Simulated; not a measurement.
# Angle-resolved view of the (100) face of fcc Cu (4-atom slab), part 2 of 2

Aim: the bands that angle-resolved photoemission would see on the (100) face of fcc Cu (4-atom slab), and the vacuum level.

From the literature, measured:
- Work function, clean Cu(100) surface: 4.65 eV (UPS (He I) secondary electron cut-off, normal emission; single crystal cleaned by Ar+ bombardment and annealing in UHV). “Self-assembly of the chiral donor-acceptor molecule DCzDCN on Cu(100)”, 2023, arxiv:2310.19534.
- Work function, bare Cu(100) surface: 4.73 eV (clean single crystal surface, literature value; cited literature value, quoted in passing; measurement method and temperature not given). Quoted in “Contrasting Mechanisms for Photodissociation of Methyl Halides Adsorbed on Thin Films of C6H6 and C6F6”, 2021, arxiv:2101.10381.

DFT, PBEsol, plane-wave PAW, scalar-relativistic; PAW set soft_1.

So far, work function, upper face (eV): step 2 (relaxation) 4.64.

**3. Layer-resolved bands, DOS and potential (continued)**

A(k,E), total over k along the path and E. Zero: Fermi level.

Ten even steps from '_' (0.0 eV⁻¹) to '@' (11.3 eV⁻¹), each cell a mean:
```
________________..______..______________________..__....____
______________________________________________......::______
____________..________________..________..__..::::::________
________..__________..______..________..::::----..__________
______..______..______......________..__..==::______________
__________..____..________________..____::__________________
====--::::..::....::::::::::::::::....--::..____......--====
@@@@@@##++++====++**%%%%%%%%%%##****####************##@@@@@@
====**%%@@@@################%%##**==============++**%%**====
::::....--++######**++****++++++##%%##++====++++**==::..::::
..::::--::::--++********++++**######%%%%@@%%##++------::::..
____....==++==----::::::::::::::--========++++++++--....____
====++======++==::::..........::::..::..____..::--==++++====
======++++--------::::........::::::::........::----========
------::....____..::::......::::::......::::::::====--------
..........__..______::::::::::..______..::----::______......
________________________..__________......__________________
______________..__________________..__..____________________
________________..______________..__________________________
__________________..__________..____________________________
____________________....__....______________________________
____________________________________________________________
```
Columns: k along the path (Å⁻¹) from 0 to 4.20; rows upwards: E (eV) from -7.7 to 1.50.

A(k,E), top over k along the path and E. Zero: Fermi level.

Ten even steps from '_' (0.01 eV⁻¹) to '@' (3.54 eV⁻¹), each cell a mean:
```
______..________..____......____..______________::__....____
__________________..____________..____________........______
__________________....________..____________..::....________
________..__________....__....________..::::--::..__________
______________..______..::..________..__..==::______________
..________..____..________________..____::________________..
++++--::::..::....::::::::::::::::....--::....____....--++++
####%%##++++====**##@@@@@@@@@@%%####%%##********++++**%%####
----==%%@@@@%%########****##%%##**++==++========++##%%++----
--::....::**%%%%**++====++======**%%##++====++**##++::..::--
..::----::::--==++++====--====++++++++##%%%%**==::::::::::..
____....--==--::::::::::::::::::::--::::::::--====--....____
++++++++------::::....................________..::==++++++++
====------::..::::............................::::::::--====
............____..::....__....::::......::::::::::::........
____________..______..::..::::..______..........____________
________________________..__________..______________________
______________..__________________..________________________
________________..______________..__________________________
__________________..__________..____________________________
____________________..........______________________________
________________________..__________________________________
```
Columns: k along the path (Å⁻¹) from 0 to 4.20; rows upwards: E (eV) from -7.7 to 1.50.

A(k,E), middle over k along the path and E. Zero: Fermi level.

Values in eV⁻¹, 12 rows by 16 columns, each cell a mean:
```
0.17 0.25 0.16 0.14 0.14 0.06 0.18 0.08 0.14 0.06 0.27 0.05 0.24 0.56 0.77 0.06
0.06 0.25 0.21 0.28 0.07 0.18 0.07 0.14 0.12 0.06 0.45 0.42 1.05 0.89 0.09 0.05
0.11 0.26 0.31 0.24 0.32 0.12 0.25 0.18 0.10 0.36 0.30 1.38 0.70 0.13 0.10 0.11
1.50 0.90 0.93 0.97 0.94 1.01 1.11 1.01 1.19 0.99 1.22 0.73 0.69 0.92 1.01 1.50
3.68 3.91 3.35 2.63 2.44 2.97 3.23 3.36 2.66 2.03 1.95 2.11 2.33 2.67 3.68 3.66
0.74 1.02 1.19 2.01 3.27 3.64 3.54 3.40 3.57 3.95 3.67 3.17 2.24 1.79 1.11 0.74
0.90 1.13 2.19 3.10 2.10 1.25 0.94 1.07 1.55 2.06 2.25 2.46 2.77 1.95 1.08 0.90
2.28 2.65 2.58 1.71 1.95 1.53 1.34 1.39 1.70 1.48 0.95 0.83 1.30 2.75 2.75 2.28
1.57 1.11 0.66 0.35 0.21 0.76 1.01 0.92 0.45 0.29 0.90 1.54 1.38 0.61 1.03 1.57
0.09 0.08 0.30 0.32 0.19 0.07 0.10 0.08 0.11 0.34 0.56 0.15 0.09 0.07 0.08 0.09
0.03 0.03 0.04 0.42 0.16 0.15 0.05 0.08 0.22 0.38 0.13 0.04 0.04 0.03 0.03 0.03
0.02 0.02 0.02 0.11 0.37 0.13 0.23 0.20 0.16 0.33 0.03 0.02 0.02 0.02 0.02 0.02
```
Columns: k along the path (Å⁻¹) from 0 to 4.20; rows upwards: E (eV) from -7.7 to 1.50.

Peaks of A(k,E) at the labelled points: for each region the eleven nearest the zero at most, each over 6 % of that point's highest, and the highest may be left out; weight and spread sum the levels within three half widths or 0.3 eV, so near peaks share levels. Peaks of the spectral function, the first 40 of 84 rows:

| point | weight on | E (eV) | A (1/eV) | weight near the peak | rms spread of levels (eV) |
| --- | --- | --- | --- | --- | --- |
| M | total | -4.78 | 6.889 | 2 | 0 |
| M | total | -4.34 | 7.339 | 2 | 0 |
| M | total | -3.98 | 7.928 | 4 | 0.121 |
| M | total | -3.76 | 7.617 | 4 | 0.121 |
| M | total | -2.64 | 6.775 | 2 | 0 |
| M | total | -1.92 | 8.642 | 4 | 0.116 |
| M | total | -1.6 | 15.36 | 6 | 0.064 |
| M | total | -1.14 | 7.383 | 2 | 0 |
| M | top | -4.78 | 0.803 | 0.214 | 0 |
| M | top | -4.34 | 1.254 | 0.299 | 0 |
| M | top | -3.98 | 3.078 | 1.478 | 0.12 |
| M | top | -3.76 | 2.485 | 1.478 | 0.12 |
| M | top | -2.64 | 2.537 | 0.765 | 0 |
| M | top | -1.92 | 2.05 | 1.011 | 0.116 |
| M | top | -1.64 | 3.651 | 1.739 | 0.133 |
| M | top | -1.14 | 3.383 | 1 | 0 |
| M | middle | -4.78 | 5.107 | 1.522 | 0 |
| M | middle | -4.34 | 4.563 | 1.322 | 0 |
| M | middle | -3.98 | 1.68 | 0.968 | 0.113 |
| M | middle | -3.74 | 2.445 | 0.968 | 0.113 |
| M | middle | -2.64 | 1.644 | 0.455 | 0 |
| M | middle | -1.92 | 4.317 | 1.868 | 0.116 |
| M | middle | -1.56 | 8.654 | 3.325 | 0.065 |
| Γ | total | -4.4 | 3.644 | 1 | 0 |
| Γ | total | -3.92 | 3.643 | 1 | 0 |
| Γ | total | -3.18 | 5.064 | 4 | 0.108 |
| Γ | total | -2.96 | 10.54 | 4 | 0.108 |
| Γ | total | -2.44 | 10.82 | 5 | 0.11 |
| Γ | total | -2.22 | 9.637 | 7 | 0.183 |
| Γ | total | -2.06 | 8.28 | 4 | 0.115 |
| Γ | total | -1.74 | 9.322 | 7 | 0.183 |
| Γ | total | -1.46 | 13.24 | 6 | 0.128 |
| Γ | total | -0.3 | 3.378 | 1 | 0 |
| Γ | total | 1.4 | 3.242 | 1 | 0 |
| Γ | top | -4.4 | 0.479 | 0.113 | 0 |
| Γ | top | -3.92 | 0.912 | 0.254 | 0 |
| Γ | top | -3.2 | 1.666 | 0.926 | 0.121 |
| Γ | top | -2.96 | 1.976 | 0.926 | 0.121 |
| Γ | top | -2.44 | 2.576 | 1.136 | 0.103 |
| Γ | top | -2.26 | 2.444 | 1.548 | 0.16 |

The DOS has structure finer than the step of the table below, so its rows give means over 1 eV, whole bins alone (the curve runs from -10.9 to 7.12 eV). Peaks (eV: height): total -1.7: 20.3; Cu 3d -1.7: 19.9; Cu 4s -6.3: 0.881, -5.1: 0.920, 0.0: 0.927, 3.8: 0.777; Cu 4p* 4.2: 1.36, 4.9: 1.49, 5.8: 2.15, 6.9: 2.12.

* holds the states left over by the projection beside any projected weight of its own. Table of DOS by E, zero at the Fermi level; means over each step; values in states/eV/cell:

| E (eV) | total | Cu 3d | Cu 4s | Cu 4p* |
| --- | --- | --- | --- | --- |
| -10 | 0 | 0 | 0 | 0 |
| -9 | 0.145 | 8.3e-4 | 0.143 | 0.00143 |
| -8 | 0.282 | 0.00650 | 0.272 | 0.00411 |
| -7 | 0.536 | 0.0406 | 0.483 | 0.0120 |
| -6 | 0.845 | 0.195 | 0.626 | 0.0232 |
| -5 | 2.73 | 1.90 | 0.773 | 0.0527 |
| -4 | 7.66 | 7.14 | 0.386 | 0.126 |
| -3 | 11.3 | 10.9 | 0.243 | 0.147 |
| -2 | 16.3 | 15.9 | 0.351 | 0.0931 |
| -1 | 3.52 | 2.93 | 0.526 | 0.0717 |
| 0 | 1.36 | 0.391 | 0.665 | 0.304 |
| 1 | 1.21 | 0.196 | 0.587 | 0.429 |
| 2 | 1.22 | 0.0995 | 0.416 | 0.706 |
| 3 | 1.06 | 0.0606 | 0.348 | 0.649 |
| 4 | 1.59 | 0.0676 | 0.642 | 0.880 |
| 5 | 1.39 | 0.0250 | 0.255 | 1.11 |
| 6 | 1.82 | 0.0276 | 0.205 | 1.59 |

This run's widths, added to any smearing of the DOS itself: Gaussian 0.6 eV, Lorentzian 0.1 eV plus 0.08 an eV of depth. Intensity against binding energy, zero at the Fermi level; values in % of the maximum within 13 eV:

| binding energy (eV) | 21.2 eV | 40.8 eV | 1486.7 eV | 5950 eV |
| --- | --- | --- | --- | --- |
| -1 | 1.15 | 1.11 | 1.19 | 1.77 |
| 0 | 4.57 | 4.18 | 5.47 | 20.9 |
| 1 | 25.4 | 25.1 | 26.6 | 45.2 |
| 2 | 99.2 | 99.2 | 99.2 | 98.8 |
| 3 | 71.6 | 68.2 | 72.3 | 73.0 |
| 4 | 44.5 | 40.4 | 46.0 | 56.9 |
| 5 | 15.9 | 14.0 | 18.1 | 45.5 |
| 6 | 4.02 | 3.54 | 5.64 | 29.5 |
| 7 | 1.78 | 1.55 | 3.08 | 22.6 |
| 8 | 0.938 | 0.815 | 1.72 | 13.5 |
| 9 | 0.557 | 0.490 | 0.967 | 7.12 |
| 10 | 0.336 | 0.308 | 0.440 | 1.95 |

Maxima picked by a test of local sharpness, so broad peaks and shoulders can be missing; peaks within 0.45 eV of a curve's cut are left out. Valence peaks, by row:

| photon energy (eV) | binding energy (eV) | height (% of the maximum within 13 eV) | main shell | its share (%) |
| --- | --- | --- | --- | --- |
| 21.2 | 1.9 | 100 | Cu 3d | 99.53 |
| 40.8 | 1.9 | 100 | Cu 3d | 99.74 |
| 1487 | 1.9 | 100 | Cu 3d | 98.57 |
| 5950 | 4.25 | 58.03 | Cu 3d | 55.88 |
| 5950 | 1.9 | 100 | Cu 3d | 82.29 |

From the Fermi level. Planar mean, electrostatic potential against z:

| z (Å) | planar mean, electrostatic potential (eV) |
| --- | --- |
| 0.0 | 4.63 |
| 0.5 | 4.63 |
| 1.0 | 4.63 |
| 1.5 | 4.63 |
| 2.0 | 4.63 |
| 2.5 | 4.63 |
| 3.0 | 4.63 |
| 3.5 | 4.63 |
| 4.0 | 4.62 |
| 4.5 | 4.59 |
| 5.0 | 4.48 |
| 5.5 | 4.06 |
| 6.0 | 2.56 |
| 6.5 | -4.99 |
| 7.0 | -15.9 |
| 7.5 | -11.6 |
| 8.0 | -3.77 |
| 8.5 | -13.5 |
| 9.0 | -15.3 |
| 9.5 | -4.22 |
| 10.0 | -5.98 |
| 10.5 | -16.4 |
| 11.0 | -11.8 |
| 11.5 | -3.53 |
| 12.0 | -13.2 |
| 12.5 | -15.1 |
| 13.0 | -3.10 |
| 13.5 | 2.94 |
| 14.0 | 4.17 |
| 14.5 | 4.51 |
| 15.0 | 4.60 |
| 15.5 | 4.62 |
| 16.0 | 4.63 |
| 16.5 | 4.63 |
| 17.0 | 4.63 |
| 17.5 | 4.63 |
| 18.0 | 4.63 |
| 18.5 | 4.63 |
| 19.0 | 4.63 |

Shapes are the site's partial DOS without matrix elements, which overweights lines from ligand s bands. Intensity, Cu L-alpha against emission energy less the core level's binding energy, zero at the Fermi level; read off at these points:

emission energy less the core level's binding energy (eV), intensity, Cu L-alpha (% of the unpolarised maximum) and a bar:
```
    -10.5        0.7 
    -10.0        0.9 
     -9.5        1.0 
     -9.0        1.2 
     -8.5        1.5 
     -8.0        1.8 
     -7.5        2.4 #
     -7.0        3.2 #
     -6.5        4.6 #
     -6.0        7.0 ##
     -5.5       11.8 ###
     -5.0       21.3 ######
     -4.5       36.6 ###########
     -4.0       51.1 ###############
     -3.5       63.2 ###################
     -3.0       79.1 ########################
     -2.5       92.5 ############################
     -2.0       99.9 ##############################
     -1.5       79.8 ########################
     -1.0       34.9 ##########
     -0.5       16.2 #####
      0.0        9.0 ###
      0.5        5.2 #
      1.0        3.5 #
```

Recipe: projected DOS times atomic cross section and asymmetry factor (linear light, 10° from the polarisation), occupied states only, Fermi edge at 300 K, a Lorentzian width of 0.1 eV growing by 0.08 eV per eV of binding energy, and a resolution of 0.6 eV. Each atom is damped by exp[−depth/(λ cos θ)], θ = 60° from the normal, λ from the universal curve. Curves are cut 10 eV under the photon energy, above any shell that the free atom's threshold puts out of reach, or at the lower edge of the window: 10.9 eV at 21.2 eV, 10.9 eV at 40.8 eV, 10.9 eV at 1486.7 eV and 10.9 eV at 5950 eV. A star in tables and legends marks shells that hold the states left over by the projection (1.4 % of the filled ones), a stand-in for orbitals that the files don't project on. Matrix elements of the solid and inelastic losses aren't modelled, nor non-dipole terms, which matter above 3 keV.

How the area divides among the shells (%):

| shell | 21.2 eV | 40.8 eV | 1486.7 eV | 5950 eV |
| --- | --- | --- | --- | --- |
| Cu 4s | 1.2 | 1.0 | 5.3 | 46.1 |
| Cu 3d | 98.4 | 99.0 | 94.5 | 53.5 |

Cross sections used, in Mb an electron:

| shell | 21.2 eV | 40.8 eV | 1486.7 eV | 5950 eV |
| --- | --- | --- | --- | --- |
| Cu 4s | 0.027 | 0.035 | 2.8e-4 | 1.5e-5 |
| Cu 3d | 0.80 | 1.00 | 8.0e-4 | 3.7e-6 |

Regions along c: top from 11.0 to 16.3 Å, middle from 8.5 to 11.0 Å.

States with weight above 0.08 nearest the zero at M of the zone, within the window kept, -8.0 to 1.5 eV (levels that the program groups as degenerate share a row):

| E (eV) | weight, total | weight, top | weight, middle |
| --- | --- | --- | --- |
| -4.78 | 2.00 | 0.21 | 1.52 |
| -4.35 | 2.00 | 0.30 | 1.32 |
| -3.99 | 2.00 | 0.84 | 0.30 |
| -3.75 | 2.00 | 0.64 | 0.67 |
| -2.63 | 2.00 | 0.77 | 0.46 |
| -1.93 | 2.00 | 0.46 | 1.03 |
| -1.70 | 2.00 | 0.56 | 0.83 |
| -1.60 | 2.00 | 0.71 | 0.57 |
| -1.54 | 2.00 | 0.02 | 1.92 |
| -1.14 | 2.00 | 1.00 | 0.00 |

States with weight above 0.08 nearest the zero at Γ of the zone, within the window kept, -8.0 to 1.5 eV (levels that the program groups as degenerate share a row):

| E (eV) | weight, total | weight, top | weight, middle |
| --- | --- | --- | --- |
| -2.25 | 1.00 | 0.41 | 0.18 |
| -2.19 | 1.00 | 0.06 | 0.86 |
| -2.06 | 1.00 | 0.41 | 0.17 |
| -1.96 | 1.00 | 0.12 | 0.74 |
| -1.74 | 2.00 | 0.85 | 0.28 |
| -1.51 | 1.00 | 0.45 | 0.10 |
| -1.47 | 1.00 | 0.39 | 0.22 |
| -1.45 | 2.00 | 0.58 | 0.79 |
| -0.31 | 1.00 | 0.41 | 0.16 |
| 1.40 | 1.00 | 0.40 | 0.18 |

States with weight above 0.08 nearest the zero at X of the zone, within the window kept, -8.0 to 1.5 eV (levels that the program groups as degenerate share a row):

| E (eV) | weight, total | weight, top | weight, middle |
| --- | --- | --- | --- |
| -3.29 | 2.00 | 0.16 | 1.60 |
| -3.01 | 2.00 | 0.21 | 1.52 |
| -2.97 | 2.00 | 0.74 | 0.51 |
| -2.77 | 2.00 | 0.84 | 0.29 |
| -2.53 | 2.00 | 0.56 | 0.84 |
| -1.92 | 2.00 | 0.57 | 0.82 |
| -1.76 | 2.00 | 0.72 | 0.54 |
| -1.52 | 2.00 | 0.64 | 0.69 |
| -0.40 | 2.00 | 0.66 | 0.66 |
| -0.13 | 2.00 | 0.57 | 0.81 |

The largest force component on a free atom is 0.017 eV/Å, so the atoms are at rest for these settings too. At the Fermi level the DOS is 1.81 states/eV a cell.

**4. Results**

```json
{
  "work function": "4.63 eV",
  "Cu 3d centre of the filled part above −10 eV, from the plotted curve, layer 1": "-2.48 eV",
  "Cu 3d centre of the filled part above −10 eV, from the plotted curve, layer 3": "-2.95 eV"
}
```

What this shows: The Fermi level of the (100) face of fcc Cu (4-atom slab) lies 4.63 eV below the vacuum. At 21.2 eV the valence spectrum has its highest listed peak within 10.5 eV at 1.9 eV (Cu 3d). At 1486.7 eV the valence spectrum has its highest listed peak within 10.5 eV at 1.9 eV (Cu 3d). The shell named is the one with most of the intensity, cross sections included, not always the one with most states there. In the main run, from 1486.7 eV towards hard X-rays the Cu 4s share grows by 41 points, as its cross section falls more slowly with photon energy than those of the shells it gains on. Against experiment, the work function is 4.63 eV here and 4.65 eV measured (“Self-assembly of the chiral donor-acceptor molecule DCzDCN on Cu(100)”, 2023, arxiv:2310.19534), alike to 0.05 eV. Papers on this face give 4.65 to 4.73 eV, so a single measurement carries that much doubt. Small or evenly spaced maxima in the DOS and spectra can be ripples of the k-mesh or the slab's few quantum-well levels. The slab's own atoms span 5.2 Å, so bulk bands appear as a few quantum-well levels, and states of the two faces can mix.

What the underlying runs cost (PBEsol, Cu, 4 atoms, cutoff 420 eV), all on 4 threads of Arm Neoverse V2, shared host:

| run | k-mesh | wall time |
| --- | --- | --- |
| relaxation of atoms | 12×12×1 | 14 s |
| SCF, states at listed k-points and DOS | 14×14×1 | 8 s |

[Logs are printed without paths, hosts, clocks, repeated set-up lines and the standing remarks that a program may print on its own settings, such as how far it seeks lower states.]

[Hosts, paths, dates, database ids (printed as entryN), source tags and the programs' standing remarks are cut or masked in the printed files.]

[Maps of the electrostatic potential energy from the program leave out the sawtooth potential of an applied field or a dipole correction, so their vacuum need not be flat; work functions include it.]
